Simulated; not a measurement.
# V_Cs in CsCaF3 (Pm-3m): charge-transition levels and formation energies

Aim: at which Fermi levels does V_Cs in CsCaF3 (Pm-3m) change its charge? The model is a cell of 60 host atoms with 1 Cs taken out.

Main program and level: unnamed code; place-levels on PBEsol runs: charge-transition levels and formation energies with image-charge correction and potential alignment at the atomic sites.

Report form: the programs' logs are mostly left out.

### 1. The structure

The cell holds 59 atoms: 11 Cs, 12 Ca and 36 F. Cell: a = 10.048 Å, b = 12.710 Å, c = 8.987 Å, α = 90.0°, β = 90.0°, γ = 108.4°. It derives from CsCaF3 (space group Pm-3m). Nearest the centre at fractional (0.667, 0.667, 0.500): F42 at 3.18 Å, F56 at 3.18 Å, F57 at 3.18 Å, F30 at 3.18 Å, F53 at 3.18 Å, F39 at 3.18 Å, F38 at 3.18 Å, F52 at 3.18 Å.

Coordinates:

```xyz
59
Lattice="8.9875 4.4937 0.0000 -8.9875 8.9875 0.0000 0.0000 0.0000 8.9875" Properties=species:S:1:pos:R:3 pbc="T T T"
Cs    0.0000    0.0000    0.0000
Cs    0.0000    4.4937    0.0000
Cs    4.4937    4.4937    0.0000
Ca   -2.2469    2.2469    2.2469
Ca    2.2469    2.2469    2.2469
Ca    2.2469    6.7406    2.2469
F     0.0000    2.2469    2.2469
F     4.4937    2.2469    2.2469
F     4.4937    6.7406    2.2469
F    -2.2469    4.4937    2.2469
F     2.2469    4.4937    2.2469
F     6.7406    4.4937    2.2469
F    -2.2469    2.2469    0.0000
F     2.2469    2.2469    0.0000
F     2.2469    6.7406    0.0000
Cs    0.0000    0.0000    4.4937
Cs    0.0000    4.4937    4.4937
Cs    4.4937    4.4937    4.4937
Ca   -2.2469    2.2469    6.7406
Ca    2.2469    2.2469    6.7406
Ca    2.2469    6.7406    6.7406
F     0.0000    2.2469    6.7406
F     4.4937    2.2469    6.7406
F     4.4937    6.7406    6.7406
F    -2.2469    4.4937    6.7406
F     2.2469    4.4937    6.7406
F     6.7406    4.4937    6.7406
F    -2.2469    2.2469    4.4937
F     2.2469    2.2469    4.4937
F     2.2469    6.7406    4.4937
Cs   -4.4937    4.4937    0.0000
Cs   -4.4937    8.9875    0.0000
Cs    0.0000    8.9875    0.0000
Ca   -6.7406    6.7406    2.2469
Ca   -2.2469    6.7406    2.2469
Ca   -2.2469   11.2343    2.2469
F    -4.4937    6.7406    2.2469
F     0.0000    6.7406    2.2469
F     0.0000   11.2343    2.2469
F    -6.7406    8.9875    2.2469
F    -2.2469    8.9875    2.2469
F     2.2469    8.9875    2.2469
F    -6.7406    6.7406    0.0000
F    -2.2469    6.7406    0.0000
F    -2.2469   11.2343    0.0000
Cs   -4.4937    4.4937    4.4937
Cs   -4.4937    8.9875    4.4937
Ca   -6.7406    6.7406    6.7406
Ca   -2.2469    6.7406    6.7406
Ca   -2.2469   11.2343    6.7406
F    -4.4937    6.7406    6.7406
F     0.0000    6.7406    6.7406
F     0.0000   11.2343    6.7406
F    -6.7406    8.9875    6.7406
F    -2.2469    8.9875    6.7406
F     2.2469    8.9875    6.7406
F    -6.7406    6.7406    4.4937
F    -2.2469    6.7406    4.4937
F    -2.2469   11.2343    4.4937
```

Known beforehand: the electronic dielectric constant, 2.41, and the static one, 9.75, from a response run on this crystal (DFPT, PBEsol) at that run's own cell.

The cell's shortest repeat is 9.0 Å.

### 2. Charge states

Levels follow from differences of total energies between charge states, each relaxed by itself.

Each atom starts 0.05 Å or so off its site in a random direction: a symmetric start keeps its symmetry, and would miss off-centre moves and Jahn–Teller distortions. Forces are taken at one point at (¼, ¼, ¼). The cell holds 1 electron more than the neutral one, with a uniform background that keeps it neutral on the whole.

The sampling was tested on the host first: at the k-points planned (1x1x1 shifted 0.25 0.25 0.25) its energy lies 0.000 eV an atom from the dense-mesh value, under the bound of 0.02 eV set for this test; that bounds the host's error, not the defect's.

One of the inputs; charge, spin and start change from state to state.

qm1.relax/input.yaml

```yaml
crystal:
  lattice:
    - [8.98746522, 4.49373261, 0.0]
    - [-4.49373261, 4.49373261, 0.0]
    - [0.0, 0.0, 4.49373261]
  atoms:
    - { symbol: Cs, position: [0.0, 0.0, 0.0] }
    - { symbol: Cs, position: [0.33333333, 0.66666667, 0.0] }
    - { symbol: Cs, position: [0.66666667, 0.33333333, 0.0] }
    - { symbol: Ca, position: [0.0, 0.5, 0.5] }
    - { symbol: Ca, position: [0.33333333, 0.16666667, 0.5] }
    - { symbol: Ca, position: [0.66666667, 0.83333333, 0.5] }
    - { symbol: F, position: [0.16666667, 0.33333333, 0.5] }
    - { symbol: F, position: [0.5, 0.0, 0.5] }
    - { symbol: F, position: [0.83333333, 0.66666667, 0.5] }
    - { symbol: F, position: [0.16666667, 0.83333333, 0.5] }
    - { symbol: F, position: [0.5, 0.5, 0.5] }
    - { symbol: F, position: [0.83333333, 0.16666667, 0.5] }
    - { symbol: F, position: [0.0, 0.5, 0.0] }
    - { symbol: F, position: [0.33333333, 0.16666667, 0.0] }
    - { symbol: F, position: [0.66666667, 0.83333333, 0.0] }
  supercell: [1, 2, 2]
  defects: [{ vacancy: 47 }]
total_charge: -1
basis:
  ecutwfc: 420
  xc_grid: 2
hamiltonian:
  xc: pbesol
kpoints:
  mp_grid: { grid: [1, 1, 1], shift: [0.25, 0.25, 0.25] }
scf:
  occupations: { method: fixed }
  max_iter: 100
output:
  forces: true
  charged_corrections: { epsilon: 2.41, static_epsilon: 9.75 }
relax:
  f_tol: 0.02
  max_steps: 80
  random_displacement: { amplitude: 0.05, seed: 9967 }
checkpoint:
  write: "../qm1.relax.run"
  compress: false
  write_wavefunctions: true
  write_every: 100000
```

Command:

```console
$ dft run input.yaml --threads 4 --pin off --max-ram 7536MiB --backend cpu --events-out ev --progress --plain --runs-dir out
```

Defect states can disperse in a cell of this size, so the energy is taken again at a 2×2×2 shifted mesh, on the relaxed structure.

The run of this state that the levels use, under PBEsol:

qm1.point/input.yaml

```yaml
crystal:
  checkpoint: "../qm1.relax.run"
  host: checkpoint
total_charge: -1
basis:
  ecutwfc: 420
  xc_grid: 2
hamiltonian:
  xc: pbesol
kpoints:
  mp_grid: { grid: [2, 2, 2], shift: [0.5, 0.5, 0.5] }
scf:
  occupations: { method: fermi_dirac, width: 0.01 }
  max_iter: 100
output:
  forces: true
  eigenvalues: true
  charged_corrections:
    epsilon: 2.41
    static_epsilon: 9.75
    defect_position: [0.666667, 0.666667, 0.5]
  eigenstates: { localisation: true }
  populations: true
  band_densities: [{ bands: [v1, v1] }, { bands: [c1, c1] }]
  write_density: true
  write_potential: true
  volumetric_format: npy
  elf: true
checkpoint:
  read: "../qm1.relax.run"
  write: "../qm1.point.run"
  compress: false
  write_wavefunctions: false
  write_every: 100000
```

Relaxations under PBEsol at one point at (¼, ¼, ¼); times on 4 threads of Intel Xeon 6975P-C (Granite Rapids), shared host:

| charge | moment (μB) | occupations | outcome | steps | largest displacement against the far atoms (Å) | time |
| --- | --- | --- | --- | --- | --- | --- |
| −1 | 0 | fixed | converged | 5 | 0.14 | 42 s |
| 0 | 1 | fixed | not converged | - | - | 1.7 min |
| 0 | 1 | fermi-dirac | converged | 4 | 0.14 | 2.7 min |
| +1 | 0 | fixed | not converged | - | - | 42 s |
| +1 | 0 | fermi-dirac | converged | 4 | 0.14 | 60 s |
| +1 | 2 | fixed | converged | 4 | 0.15 | 3.2 min |

Single points under PBEsol at a 2×2×2 shifted mesh; times on 4 threads of Intel Xeon 6975P-C (Granite Rapids), shared host:

| charge | moment (μB) | occupations | outcome | time |
| --- | --- | --- | --- | --- |
| −1 | 0 | fermi-dirac | converged | 40 s |
| 0 | 1 | fermi-dirac | converged | 2.9 min |
| +1 | 0 | fermi-dirac | converged | 79 s |
| +1 | 2 | fermi-dirac | converged | 5.6 min |

Distances (Å) from the ideal centre to the nearest atoms after relaxation with PBEsol:

| charge | moment (μB) | 1. | 2. | 3. | 4. | 5. | 6. |
| --- | --- | --- | --- | --- | --- | --- | --- |
| −1 | 0 | F 3.30 | F 3.30 | F 3.30 | F 3.31 | F 3.31 | F 3.31 |
| 0 | 1 | F 3.30 | F 3.30 | F 3.30 | F 3.31 | F 3.31 | F 3.31 |
| +1 | 0 | F 3.30 | F 3.30 | F 3.31 | F 3.31 | F 3.31 | F 3.31 |
| +1 | 2 | F 3.29 | F 3.30 | F 3.31 | F 3.31 | F 3.31 | F 3.31 |

### 3. Levels against the band edges, PBEsol

A charged cell interacts with its images and the background, and its potential has another zero than the host's. place-levels removes the first by a point-charge model, screened by the static dielectric constant since the ions have relaxed around the charge, and the second by comparing potentials at atoms far from the defect.

The host is a run of the defect-free crystal in the same cutoffs, grids and k-points, so that basis and sampling errors cancel in part in the differences. Its band edges come from a run of the primitive cell that searches the zone for them. The host is run in a cell of 15 atoms on a matching mesh. Chemical potentials are energies per atom of Cs (bcc), run with the same functional and cutoff.

levels.point.yaml

```yaml
host:
  run: host.point.run
  levels_from: { run: edges.point.run }
states: [qm1.point.run, q0_M1.point.run, qp1.point.run, qp1_M2.point.run]
geometry_from:
  qm1.point.run: qm1.relax.run
  q0_M1.point.run: q0_M1.relax_smeared.run
  qp1.point.run: qp1.relax_smeared.run
  qp1_M2.point.run: qp1_M2.relax.run
chemical_potentials:
  Cs:
    energy: -5585.796162
    dataset: <sha256 of the dataset>
epsilon: 2.41
static_epsilon: 9.75
vertical:
  - { from: qm1.point.run, to: qm1.point_neutral.run }
  - { from: qp1.point.run, to: qp1.point_neutral.run }
  - { from: qp1_M2.point.run, to: qp1_M2.point_neutral.run }
```

Command:

```console
$ dft place-levels levels.point.yaml -- --threads 4 --pin off --max-ram 7536MiB
```

The job ended after 0.42 s (4 threads of Intel Xeon 6975P-C (Granite Rapids), shared host).

Levels between the charges placed, in eV above the valence top:

|  | gap (eV) | (+1/0) | (0/−1) |
| --- | --- | --- | --- |
| PBEsol | 7.10 | 0.00 | 0.15 |

Corrections by state:

| charge | moment (μB) | image terms and alignment (eV) | band filling (eV) | ε used | over the lowest of its charge, as the program ranks them, band filling apart (eV) |
| --- | --- | --- | --- | --- | --- |
| +1 | 2.0 | -0.407 | -0.109 | 9.75 | 0.000 |
| 0 | 1.0 | 0.000 | - | - | 0.000 |
| −1 | 0.0 | 0.579 | - | 9.75 | 0.000 |
| +1 | 0.0 | -0.400 | - | 9.75 | 0.044 |

The charged structures listed were also run neutral, and place-levels reads from each pair, by the potential or the spins, how wide the charge is by which they differ; that can be the carrier of either run.

| charge | rms radius (Å) | spread where it is widest against the cell (Å) | wide from (Å) | reading |
| --- | --- | --- | --- | --- |
| +1 | 8.4 | 4.60 | 1.65 | wide |
| −1 | 6.9 | 3.91 | 1.56 | wide |

The neutral runs of these pairs need not share the spin of the lowest neutral state, and very wide values only mean spread over the cell.

From the program's caveats on the states, each cut to its opening words:

- charge +1 (2 μB), +1: it parts from the run at its places by a charge that spreads by about 4.6 Å along one vector (1.7 Å or more is wide), by its potential at epsilon 2.41, taken [...]
- charge +1 (2 μB): a band-filling correction moves a carrier to the host's band edge, which changes its energy by -0.109 eV
- charge −1: it parts from the run at its places by a charge that spreads by about 3.9 Å along one vector (1.6 Å or more is wide), by its potential at epsilon 2.41, taken [...]
- charge +1: its displacements don't fall off away from the defect: farther atoms stand 0.011 Å off the host's places

Chemical potentials of the elements' reference phases, run alike. Formation energy by charge state (elemental references; gap 7.10 eV):

| charge | at valence top (eV) | at conduction bottom (eV) | correction included (eV) |
| --- | --- | --- | --- |
| +1 | 6.49 | 13.58 | -0.52 |
| 0 | 6.49 | 6.49 | 0.00 |
| −1 | 6.63 | -0.46 | 0.58 |

```
Fermi level (eV)  lowest formation energy (eV)
            0.00                          6.49
            0.64                          5.99
            1.29                          5.34
            1.93                          4.70
            2.58                          4.05
            3.22                          3.41
            3.87                          2.76
            4.52                          2.11
            5.16                          1.47
            5.81                          0.83
            6.45                          0.18
            7.10                         -0.46
```

### 4. What a wrong or other choice does

A choice is tested by changing it alone.

levels.try0.yaml is levels.point.yaml with these lines changed:

```diff
-epsilon: 2.41
-static_epsilon: 9.75
+epsilon: 500.0
+static_epsilon: 500.0
```

Command:

```console
$ dft place-levels levels.try0.yaml -- --threads 4 --pin off --max-ram 7536MiB
```

It took 0.37 s on 4 threads of Intel Xeon 6975P-C (Granite Rapids), shared host.

The change: a very large dielectric constant, which removes the point-charge term and changes the alignment.

Levels in eV above the valence top; the changed ones are not the defect's:

|  | gap (eV) | (+1/0) | (0/−1) |
| --- | --- | --- | --- |
| changed | 7.10 | 0.01 | 0.02 |
| as set up | 7.10 | 0.00 | 0.15 |

The largest shift is 0.13 eV, band-filling terms included.

### 5. Another choice

The levels are placed again with one choice changed, to see how much they rest on it.

levels.try1.yaml is levels.point.yaml with these lines changed:

```diff
-epsilon: 2.41
-static_epsilon: 9.75
+epsilon: 1.0001
+static_epsilon: 1.0001
```

Command:

```console
$ dft place-levels levels.try1.yaml -- --threads 4 --pin off --max-ram 7536MiB
```

Elapsed: 0.38 s, on 4 threads of Intel Xeon 6975P-C (Granite Rapids), shared host.

The change: no screening of the image charge.

Levels in eV above the valence top; the changed ones are not the defect's:

|  | gap (eV) | (+1/0) | (0/−1) |
| --- | --- | --- | --- |
| changed | 7.10 | 0.00 | 1.30 |
| as set up | 7.10 | 0.00 | 0.15 |

The largest shift is 1.15 eV, band-filling terms included.

### 6. What came out

| Quantity | Value |
| --- | --- |
| gap of the host | 7.10 eV (PBEsol) |
| level (plus 1/0) | 0.00 eV above the valence top (-0.11 eV above the valence top without the band-filling term) |
| level (0/minus 1) | 0.15 eV above the valence top |
| lowest of the charges placed, just above the valence top (0.02 eV) | 0 |
| lowest of the charges placed, just below the conduction bottom (0.02 eV) | −1 |
| lowest formation energy at mid-gap of the charges run, elemental references | 3.08 eV |

**Reading.** Of the charges placed (−1, 0 and +1), the lowest changes at 0.15 eV (0/−1) above the valence top, in a gap of 7.10 eV. (0/−1) lies nearer to a band edge than the share of the finite-size correction in it (0.58 eV), and that correction holds for a localised charge alone. (0/−1) lies 0.15 eV from a band edge, less than the doubt on such levels. Charges below −1 were not placed, so these runs say nothing of levels that involve them. States placed: +1 at 2 μB and 0 μB; 0 at 1 μB; −1 at 0 μB. Other spin states or structures, where not listed, weren't placed. The program finds carriers beyond a band edge of the host and adds a band-filling term at charge +1 (-0.11 eV); steps to such a charge show no bound level, and a defect level inside a band would be read the same way. Keep in mind: the images are only 9.0 Å apart; PBEsol makes the gap too small and tends to spread out bound carriers; where a gas molecule sets a chemical potential or the host's formation energy, its binding is uncorrected; spin–orbit coupling, which can matter with heavy atoms, is left out.

[Logs are printed without paths, hosts, clocks, repeated set-up lines and the standing remarks that a program may print on its own settings, such as how far it seeks lower states.]

[Hosts, paths, dates, database ids (printed as entryN), source tags and the programs' standing remarks are cut or masked in the printed files.]

[Where a table of states has a column of steps, it counts the stored structures, which are thinned; the runs took as many ionic steps or more.]

[A defect's name tells the site on which it was built; relaxed atoms can leave that site.]

[For some hosts the program warned that the k-mesh of the response run may be too coarse for force constants and the static dielectric constant; such warnings are not shown here.]
